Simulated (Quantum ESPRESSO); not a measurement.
# Bands by layer and vacuum level of the (100) face of bcc Ba (4-atom slab), part 7 of 9

Aim: the bands that angle-resolved photoemission would see on the (100) face of bcc Ba (4-atom slab), and the vacuum level.

Quantum ESPRESSO 7.5; DFT, PBE, plane waves, ultrasoft GBRV pseudopotentials, scalar-relativistic (the session's first sound run).

So far. Step 2 (The crystal that the slab is cut from: self-consistent …): The run ends at a pressure of 0.01 GPa. Step 4 (Projected DOS and spectra): At the Fermi level the DOS is 1.20 states/eV a cell, and on the broadened curves Ba 5d holds 77 % of the total there.

## Step 8: Projected DOS and spectra (continued)

How the area divides among the shells (%):

```
shell  21.2 eV  100 eV  1486.7 eV  5950 eV  9251.7 eV
Ba 5s      0.0    24.3       19.6     26.0       30.4
Ba 5p      0.0    71.9       75.0     71.3       67.2
Ba 6p      2.0     0.5        0.4      0.4        0.4
Ba 5d     97.5     2.0        4.1      1.3        0.8
```

At the Fermi level the DOS is 6.41 states/eV a cell, and on the broadened curves Ba 5d holds 73 % of the total there.

## Step 9: Bands by layer

The bands are solved at chosen points on the fixed potential, and their plane-wave coefficients give each state's share by layer.

File bands.in:

```
&control
  calculation = 'bands'
  prefix = 'pes'
  outdir = './tmp'
  pseudo_dir = './pp'
  verbosity = 'high'
/
&system
  ibrav = 0
  nat = 4
  ntyp = 1
  ecutwfc = 40.0
  ecutrho = 200.0
  occupations = 'smearing'
  nbnd = 36
  smearing = 'fd'
  degauss = 0.00367
/
&electrons
  conv_thr = 2.4e-08
  mixing_beta = 0.3
  electron_maxstep = 120
  mixing_mode = 'local-TF'
  diago_full_acc = .true.
/
ATOMIC_SPECIES
Ba 137.3270 ba_pbe_v1.uspp.F.UPF
CELL_PARAMETERS angstrom
 5.012999940 0.000000000 0.000000000
 0.000000000 5.012999940 0.000000000
 0.000000000 0.000000000 20.519502120
ATOMIC_POSITIONS crystal
Ba 1.000000000 1.000000000 0.688580550
Ba 0.500000000 0.500000000 0.561076050
Ba 1.000000000 1.000000000 0.438923950
Ba 0.500000000 0.500000000 0.311419450
K_POINTS crystal
48
 0.50000000 0.50000000 0.00000000 1
 0.47500000 0.47500000 0.00000000 1
 0.45000000 0.45000000 0.00000000 1
 0.42500000 0.42500000 0.00000000 1
 0.40000000 0.40000000 0.00000000 1
 0.37500000 0.37500000 0.00000000 1
 ! [... 40 more points ...]
 0.50000000 0.42857143 0.00000000 1
 0.50000000 0.46428571 0.00000000 1
```

Launch:

```bash
$ OMP_NUM_THREADS=1 mpirun -n 4 pw.x -nk 4 -in bands.in > bands.out
```

Log:

```text
[banner, memory and clock lines left out]
Program PWSCF v.7.5 starts

          URL

     Atomic positions and unit cell read from directory:
     ./tmp/pes.save/

     Message from routine setup:
     using ibrav=0 with symmetry is DISCOURAGED, use correct ibrav instead

     G-vector sticks info

     bravais-lattice index     =            0
     lattice parameter (alat)  =       9.4732  a.u.
     unit-cell volume          =    3479.8363 (a.u.)^3
     number of atoms/cell      =            4
     number of atomic types    =            1
     number of electrons       =        40.00
     number of Kohn-Sham states=           36
     kinetic-energy cutoff     =      40.0000  Ry
     charge density cutoff     =     200.0000  Ry
     Exchange-correlation= SLA  PW   PBE  PBE
                           (   1   4   3   4   0   0   0)

     celldm(1)=   9.473197  celldm(2)=   0.000000  celldm(3)=   0.000000
     celldm(4)=   0.000000  celldm(5)=   0.000000  celldm(6)=   0.000000

     crystal axes: (cart. coord. in units of alat)
               a(1) = (   1.000000   0.000000   0.000000 )
               a(2) = (   0.000000   1.000000   0.000000 )
               a(3) = (   0.000000   0.000000   4.093258 )

     reciprocal axes: (cart. coord. in units 2 pi/alat)
               b(1) = (  1.000000  0.000000  0.000000 )
               b(2) = (  0.000000  1.000000  0.000000 )
               b(3) = (  0.000000  0.000000  0.244304 )

     PseudoPot. # 1 for Ba read from file:
     ./pp/ba_pbe_v1.uspp.F.UPF
     Pseudo is Ultrasoft + core correction, Zval = 10.0
     Generated by new atomic code, or converted to UPF format
     Using radial grid of  907 points,  7 beta functions with:
                l(1) =   0
                l(2) =   0
                l(3) =   1
                l(4) =   1
                l(5) =   2
                l(6) =   2
                l(7) =   3
     Q(r) pseudized with  6 coefficients,  rinner =    1.700   1.700   1.700
                                                       1.700   1.700   1.700
                                                       1.700

     atomic species   valence    mass     pseudopotential
     Ba               10.00   137.32700     Ba( 1.00)

     16 Sym. Ops., with inversion, found ( 8 have fractional translation)

                                    s                        frac. trans.

      isym =  1     identity

 cryst.   s( 1) = (     1          0          0      )
                  (     0          1          0      )
                  (     0          0          1      )

 cart.    s( 1) = (  1.0000000  0.0000000  0.0000000 )
                  (  0.0000000  1.0000000  0.0000000 )
                  (  0.0000000  0.0000000  1.0000000 )

      isym =  2     180 deg rotation - cart. axis [0,0,1]

 cryst.   s( 2) = (    -1          0          0      )
                  (     0         -1          0      )
                  (     0          0          1      )

 cart.    s( 2) = ( -1.0000000  0.0000000  0.0000000 )
                  (  0.0000000 -1.0000000  0.0000000 )
                  (  0.0000000  0.0000000  1.0000000 )

      isym =  3     180 deg rotation - cart. axis [0,1,0]

 cryst.   s( 3) = (    -1          0          0      )    f =(  0.5000000 )
                  (     0          1          0      )       (  0.5000000 )
                  (     0          0         -1      )       (  0.0000000 )

 cart.    s( 3) = ( -1.0000000  0.0000000  0.0000000 )    f =(  0.5000000 )
                  (  0.0000000  1.0000000  0.0000000 )       (  0.5000000 )
                  (  0.0000000  0.0000000 -1.0000000 )       (  0.0000000 )

      isym =  4     180 deg rotation - cart. axis [1,0,0]

 cryst.   s( 4) = (     1          0          0      )    f =(  0.5000000 )
                  (     0         -1          0      )       (  0.5000000 )
                  (     0          0         -1      )       (  0.0000000 )

 cart.    s( 4) = (  1.0000000  0.0000000  0.0000000 )    f =(  0.5000000 )
                  (  0.0000000 -1.0000000  0.0000000 )       (  0.5000000 )
                  (  0.0000000  0.0000000 -1.0000000 )       (  0.0000000 )

      isym =  5     180 deg rotation - cart. axis [1,1,0]

 cryst.   s( 5) = (     0          1          0      )    f =(  0.5000000 )
                  (     1          0          0      )       (  0.5000000 )
                  (     0          0         -1      )       (  0.0000000 )

 cart.    s( 5) = (  0.0000000  1.0000000  0.0000000 )    f =(  0.5000000 )
                  (  1.0000000  0.0000000  0.0000000 )       (  0.5000000 )
                  (  0.0000000  0.0000000 -1.0000000 )       (  0.0000000 )

      isym =  6     180 deg rotation - cart. axis [1,-1,0]

 cryst.   s( 6) = (     0         -1          0      )    f =(  0.5000000 )
                  (    -1          0          0      )       (  0.5000000 )
                  (     0          0         -1      )       (  0.0000000 )

 cart.    s( 6) = (  0.0000000 -1.0000000  0.0000000 )    f =(  0.5000000 )
                  ( -1.0000000  0.0000000  0.0000000 )       (  0.5000000 )
                  (  0.0000000  0.0000000 -1.0000000 )       (  0.0000000 )

      isym =  7      90 deg rotation - cart. axis [0,0,-1]

 cryst.   s( 7) = (     0         -1          0      )
                  (     1          0          0      )
                  (     0          0          1      )

 cart.    s( 7) = (  0.0000000  1.0000000  0.0000000 )
                  ( -1.0000000  0.0000000  0.0000000 )
                  (  0.0000000  0.0000000  1.0000000 )

      isym =  8      90 deg rotation - cart. axis [0,0,1]

 cryst.   s( 8) = (     0          1          0      )
                  (    -1          0          0      )
                  (     0          0          1      )

 cart.    s( 8) = (  0.0000000 -1.0000000  0.0000000 )
                  (  1.0000000  0.0000000  0.0000000 )
                  (  0.0000000  0.0000000  1.0000000 )

      isym =  9     inversion

 cryst.   s( 9) = (    -1          0          0      )    f =(  0.5000000 )
[...]
cart.    s( 9) = ( -1.0000000  0.0000000  0.0000000 )    f =(  0.5000000 )
[...]
isym = 10     inv. 180 deg rotation - cart. axis [0,0,1]

 cryst.   s(10) = (     1          0          0      )    f =(  0.5000000 )
[...]
cart.    s(10) = (  1.0000000  0.0000000  0.0000000 )    f =(  0.5000000 )
[...]
isym = 11     inv. 180 deg rotation - cart. axis [0,1,0]

 cryst.   s(11) = (     1          0          0      )
[...]
cart.    s(11) = (  1.0000000  0.0000000  0.0000000 )
[...]
k(    9) = (   0.3000000   0.3000000   0.0000000), wk =   0.0416667
        k(   10) = (   0.2750000   0.2750000   0.0000000), wk =   0.0416667
        k(   11) = (   0.2500000   0.2500000   0.0000000), wk =   0.0416667
        k(   12) = (   0.2250000   0.2250000   0.0000000), wk =   0.0416667
        k(   13) = (   0.2000000   0.2000000   0.0000000), wk =   0.0416667
        k(   14) = (   0.1750000   0.1750000   0.0000000), wk =   0.0416667
        k(   15) = (   0.1500000   0.1500000   0.0000000), wk =   0.0416667
        k(   16) = (   0.1250000   0.1250000   0.0000000), wk =   0.0416667
[...]
cryst. coord.
[...]
k(   41) = (   0.5000000   0.2142857   0.0000000), wk =   0.0416667
        k(   42) = (   0.5000000   0.2500000   0.0000000), wk =   0.0416667
        k(   43) = (   0.5000000   0.2857143   0.0000000), wk =   0.0416667
        k(   44) = (   0.5000000   0.3214286   0.0000000), wk =   0.0416667
        k(   45) = (   0.5000000   0.3571429   0.0000000), wk =   0.0416667
        k(   46) = (   0.5000000   0.3928571   0.0000000), wk =   0.0416667
        k(   47) = (   0.5000000   0.4285714   0.0000000), wk =   0.0416667
        k(   48) = (   0.5000000   0.4642857   0.0000000), wk =   0.0416667

     Dense  grid:   166343 G-vectors     FFT dimensions: (  48,  48, 180)

     Smooth grid:   118733 G-vectors     FFT dimensions: (  40,  40, 160)

     Dynamical RAM for                 wfc:       8.17 MB

     Dynamical RAM for     wfc (w. buffer):       8.17 MB

     Dynamical RAM for           str. fact:       2.54 MB

     Dynamical RAM for           local pot:       0.00 MB

     Dynamical RAM for          nlocal pot:      22.68 MB

     Dynamical RAM for                qrad:       2.12 MB

     Dynamical RAM for          rho,v,vnew:      17.11 MB

     Dynamical RAM for           G-vectors:      10.42 MB

     Dynamical RAM for          h,s,v(r/c):       0.24 MB

     Dynamical RAM for          <psi|beta>:       0.05 MB

     Dynamical RAM for                 psi:      16.33 MB

     Dynamical RAM for                hpsi:      16.33 MB

     Dynamical RAM for                spsi:      16.33 MB

     Dynamical RAM for      wfcinit/wfcrot:      16.36 MB

     Dynamical RAM for           addusdens:     227.80 MB

     The potential is recalculated from file :
     ./tmp/pes.save/charge-density

     negative rho (up, down):  3.525E-01 0.000E+00
     Starting wfcs are   52 randomized atomic wfcs

     Band Structure Calculation
     Davidson diagonalization with overlap

     Computing kpt #:     1  of    12 on this pool

     Computing kpt #:     2  of    12 on this pool

     Computing kpt #:     3  of    12 on this pool

     Computing kpt #:     4  of    12 on this pool

     Computing kpt #:     5  of    12 on this pool

     Computing kpt #:     6  of    12 on this pool

     Computing kpt #:     7  of    12 on this pool

     Computing kpt #:     8  of    12 on this pool

     Computing kpt #:     9  of    12 on this pool

     Computing kpt #:    10  of    12 on this pool

     Computing kpt #:    11  of    12 on this pool

     Computing kpt #:    12  of    12 on this pool

     ethr =  6.00E-11,  avg # of iterations = 52.1

     End of band structure calculation

          k = 0.5000 0.5000 0.0000 ( 14812 PWs)   bands (ev):

   -27.7530 -27.7530 -26.9918 -26.9918 -12.9272 -12.9272 -12.9196 -12.9196
   -12.9157 -12.9157 -12.2988 -12.2988 -12.1907 -12.1907 -12.0759 -12.0759
     1.2498   1.2498   1.8871   1.8871   2.2047   2.2047   2.2943   2.2943
     2.6430   2.6430   3.3389   3.3389   3.4332   3.4332   3.9864   3.9864
     5.1565   5.1565   5.1689   5.1689

          k = 0.4750 0.4750 0.0000 ( 14792 PWs)   bands (ev):

   -27.7531 -27.7531 -26.9920 -26.9917 -12.9277 -12.9276 -12.9191 -12.9187
   -12.9153 -12.9152 -12.2991 -12.2983 -12.1912 -12.1894 -12.0757 -12.0757
     1.2445   1.2596   1.8856   1.8918   2.1942   2.2052   2.2972   2.3017
     2.6223   2.6387   3.3082   3.3315   3.4028   3.4201   3.9883   3.9923
     5.1393   5.1571   5.1644   5.1896

          k = 0.4500 0.4500 0.0000 ( 14808 PWs)   bands (ev):

   -27.7532 -27.7532 -26.9924 -26.9915 -12.9288 -12.9287 -12.9177 -12.9166
   -12.9140 -12.9136 -12.2999 -12.2965 -12.1925 -12.1856 -12.0751 -12.0749
     1.2270   1.2887   1.8785   1.9065   2.1645   2.2065   2.3056   2.3225
     2.5640   2.6256   3.2307   3.3103   3.3248   3.3834   3.9875   4.0006
     5.0475   5.1581   5.1844   5.2372

          k = 0.4250 0.4250 0.0000 ( 14834 PWs)   bands (ev):

   -27.7533 -27.7533 -26.9931 -26.9911 -12.9302 -12.9302 -12.9155 -12.9137
   -12.9118 -12.9113 -12.3008 -12.2936 -12.1946 -12.1798 -12.0742 -12.0737
     1.1933   1.3361   1.8559   1.9326   2.1238   2.2081   2.3185   2.3526
     2.4777   2.6037   3.1341   3.2270   3.2778   3.3302   3.9746   3.9955
     4.9163   5.1574   5.2067   5.2705

          k = 0.4000 0.4000 0.0000 ( 14860 PWs)   bands (ev):

[...]
4.7793   5.1528   5.2180   5.2519

          k = 0.3750 0.3750 0.0000 ( 14852 PWs)   bands (ev):

[...]
4.6581   5.1423   5.1930   5.2067

          k = 0.3500 0.3500 0.0000 ( 14856 PWs)   bands (ev):

[...]
4.5621   5.1051   5.1250   5.1683

          k = 0.3250 0.3250 0.0000 ( 14860 PWs)   bands (ev):

[...]
4.4919   4.9895   5.0998   5.1055

          k = 0.3000 0.3000 0.0000 ( 14876 PWs)   bands (ev):

[...]
4.4433   4.8656   5.0237   5.0646

          k = 0.2750 0.2750 0.0000 ( 14884 PWs)   bands (ev):

[...]
4.4108   4.7454   4.9279   5.0155

          k = 0.2500 0.2500 0.0000 ( 14883 PWs)   bands (ev):

[...]
4.3893   4.6330   4.8226   4.9494

          k = 0.2250 0.2250 0.0000 ( 14873 PWs)   bands (ev):

[...]
4.3745   4.5301   4.7113   4.8673

          k = 0.2000 0.2000 0.0000 ( 14895 PWs)   bands (ev):

[...]
4.3646   4.4374   4.5976   4.7736

          k = 0.1750 0.1750 0.0000 ( 14893 PWs)   bands (ev):

[...]
4.3554   4.3632   4.4848   4.6731

          k = 0.1500 0.1500 0.0000 ( 14887 PWs)   bands (ev):

[...]
4.2840   4.3747   4.3764   4.5700

          k = 0.1250 0.1250 0.0000 ( 14909 PWs)   bands (ev):

[...]
4.2224   4.2759   4.3934   4.4679

[...]
k = 0.5000 0.2143 0.0000 ( 14824 PWs)   bands (ev):

[...]
4.5500   4.5500   5.0952   5.0952

          k = 0.5000 0.2500 0.0000 ( 14844 PWs)   bands (ev):

[...]
4.6546   4.6546   5.1262   5.1262

          k = 0.5000 0.2857 0.0000 ( 14852 PWs)   bands (ev):

[...]
4.7639   4.7639   5.1462   5.1462

          k = 0.5000 0.3214 0.0000 ( 14840 PWs)   bands (ev):

[...]
4.8736   4.8736   5.1608   5.1608

          k = 0.5000 0.3571 0.0000 ( 14858 PWs)   bands (ev):

[...]
4.9781   4.9781   5.1709   5.1709

          k = 0.5000 0.3929 0.0000 ( 14842 PWs)   bands (ev):

[...]
5.0685   5.0685   5.1757   5.1757

          k = 0.5000 0.4286 0.0000 ( 14814 PWs)   bands (ev):

   -27.7532 -27.7532 -26.9920 -26.9920 -12.9287 -12.9287 -12.9185 -12.9185
   -12.9125 -12.9125 -12.2983 -12.2983 -12.1889 -12.1889 -12.0750 -12.0750
     1.2585   1.2585   1.8926   1.8926   2.1797   2.1797   2.3150   2.3150
     2.5997   2.5997   3.2487   3.2487   3.3756   3.3756   3.9905   3.9905
     5.1312   5.1312   5.1738   5.1738

          k = 0.5000 0.4643 0.0000 ( 14802 PWs)   bands (ev):

   -27.7531 -27.7531 -26.9919 -26.9919 -12.9277 -12.9277 -12.9190 -12.9190
   -12.9151 -12.9151 -12.2987 -12.2987 -12.1903 -12.1903 -12.0757 -12.0757
     1.2521   1.2521   1.8888   1.8888   2.1993   2.1993   2.2996   2.2996
     2.6306   2.6306   3.3175   3.3175   3.4132   3.4132   3.9900   3.9900
     5.1571   5.1571   5.1676   5.1676

     XML data file, pseudopotentials, collected wavefunctions

                                        0.00s GPU  (     764 calls)
```

It took 68 s on 4 MPI ranks of Intel Xeon 6975P-C (Granite Rapids), shared host; 4.5 min of CPU time.

A(k,E), total over k along the path and E. Zero: Fermi level.

Ten even steps from '_' (0.02 eV⁻¹) to '@' (7.60 eV⁻¹), each cell a mean:
```
::::::::::::--==**##%%##****####****++++++++====--::::::::::
============----==++##%%@@%%%%##**++====--------============
####**++++++**##%%%%%%######%%%%%%%%@@@@@@@@@@%%**++++**####
====++**####%%%%##++==========++**##%%########%%%%##**++++==
%%%%@@@@@@%%##**++==============++++++**********####%%%%%%%%
****########**++====------------====----------====**######**
==========--------============------------::--==++++========
::::::::::::::....::::::::::::::::::::==++**++==--::::::::::
________....::::::..............::::::::......______________
____________............::............______________________
________________..................__________________________
________________________..__________________________________
____________________________________________________________
____________________________________________________________
____________________________________________________________
____________________________________________________________
____________________________________________________________
____________________________________________________________
____________________________________________________________
____________________________________________________________
____________________________________________________________
____________________________________________________________
```
Columns: k along the path (Å⁻¹) from 0 to 2.14; rows upwards: E (eV) from -7.7 to 2.65.

A(k,E), top over k along the path and E. Zero: Fermi level.

Values in eV⁻¹, 12 rows by 16 columns, each cell a mean:
```
1.13 1.03 0.94 0.93 1.22 1.66 1.73 1.72 1.56 1.31 1.18 1.11 0.97 0.93 1.02 1.13
1.86 1.83 1.83 2.03 2.12 1.83 1.64 1.71 1.97 2.25 2.34 2.34 2.25 1.96 1.85 1.86
1.95 2.07 2.15 1.87 1.49 1.33 1.26 1.29 1.37 1.48 1.64 1.69 1.73 1.88 2.01 1.95
1.07 1.08 1.02 0.88 0.87 0.83 0.80 0.81 0.83 0.83 0.87 0.94 1.16 1.31 1.16 1.07
0.21 0.24 0.37 0.55 0.52 0.47 0.45 0.46 0.52 0.62 0.67 0.61 0.41 0.25 0.21 0.21
0.06 0.06 0.07 0.16 0.33 0.45 0.50 0.48 0.38 0.23 0.10 0.08 0.07 0.06 0.06 0.06
0.03 0.03 0.03 0.04 0.06 0.10 0.14 0.12 0.07 0.05 0.04 0.04 0.04 0.03 0.03 0.03
0.02 0.02 0.02 0.02 0.03 0.03 0.03 0.03 0.03 0.02 0.02 0.02 0.02 0.02 0.02 0.02
0.01 0.01 0.01 0.02 0.02 0.02 0.02 0.02 0.02 0.02 0.02 0.01 0.01 0.01 0.01 0.01
0.01 0.01 0.01 0.01 0.01 0.01 0.01 0.01 0.01 0.01 0.01 0.01 0.01 0.01 0.01 0.01
0.01 0.01 0.01 0.01 0.01 0.01 0.01 0.01 0.01 0.01 0.01 0.01 0.01 0.01 0.01 0.01
0.01 0.01 0.01 0.01 0.01 0.01 0.01 0.01 0.01 0.01 0.01 0.01 0.01 0.01 0.01 0.01
```
Columns: k along the path (Å⁻¹) from 0 to 2.14; rows upwards: E (eV) from -7.7 to 2.65.

A(k,E), middle over k along the path and E. Zero: Fermi level.

Values in eV⁻¹, 12 rows by 16 columns, each cell a mean:
```
0.39 0.43 0.58 0.75 1.27 1.86 2.08 1.96 1.68 1.43 1.20 1.10 0.95 0.62 0.41 0.39
0.77 0.73 0.80 1.06 1.46 1.58 1.46 1.53 1.67 1.83 1.84 1.78 1.48 0.99 0.75 0.77
2.19 2.27 2.23 1.96 1.20 0.69 0.53 0.58 0.79 1.08 1.33 1.43 1.59 1.88 2.19 2.19
1.24 1.23 1.10 1.04 1.21 1.23 1.20 1.21 1.21 1.06 0.88 0.85 1.16 1.47 1.35 1.24
0.29 0.34 0.52 0.54 0.37 0.39 0.43 0.41 0.39 0.55 0.83 0.88 0.61 0.34 0.28 0.29
0.06 0.07 0.08 0.23 0.47 0.49 0.44 0.47 0.50 0.35 0.12 0.09 0.08 0.07 0.06 0.06
0.03 0.03 0.03 0.04 0.07 0.14 0.22 0.18 0.09 0.05 0.04 0.04 0.04 0.03 0.03 0.03
0.02 0.02 0.02 0.02 0.03 0.03 0.04 0.04 0.03 0.03 0.02 0.02 0.02 0.02 0.02 0.02
0.01 0.01 0.01 0.02 0.02 0.02 0.02 0.02 0.02 0.02 0.01 0.01 0.01 0.01 0.01 0.01
0.01 0.01 0.01 0.01 0.01 0.01 0.01 0.01 0.01 0.01 0.01 0.01 0.01 0.01 0.01 0.01
0.01 0.01 0.01 0.01 0.01 0.01 0.01 0.01 0.01 0.01 0.01 0.01 0.01 0.01 0.01 0.01
0.01 0.01 0.01 0.01 0.01 0.01 0.01 0.01 0.01 0.01 0.01 0.01 0.01 0.01 0.01 0.01
```
Columns: k along the path (Å⁻¹) from 0 to 2.14; rows upwards: E (eV) from -7.7 to 2.65.

(Continued in part 8 of 9.)

[Logs are printed without paths, hosts, clocks, repeated set-up lines and the standing remarks that a program may print on its own settings, such as how far it seeks lower states.]

[Hosts, paths, dates, database ids (printed as entryN), source tags and the programs' standing remarks are cut or masked in the printed files.]

[Maps of the electrostatic potential energy from the unnamed code leave out the sawtooth potential of an applied field or a dipole correction, so their vacuum need not be flat; work functions include it.]
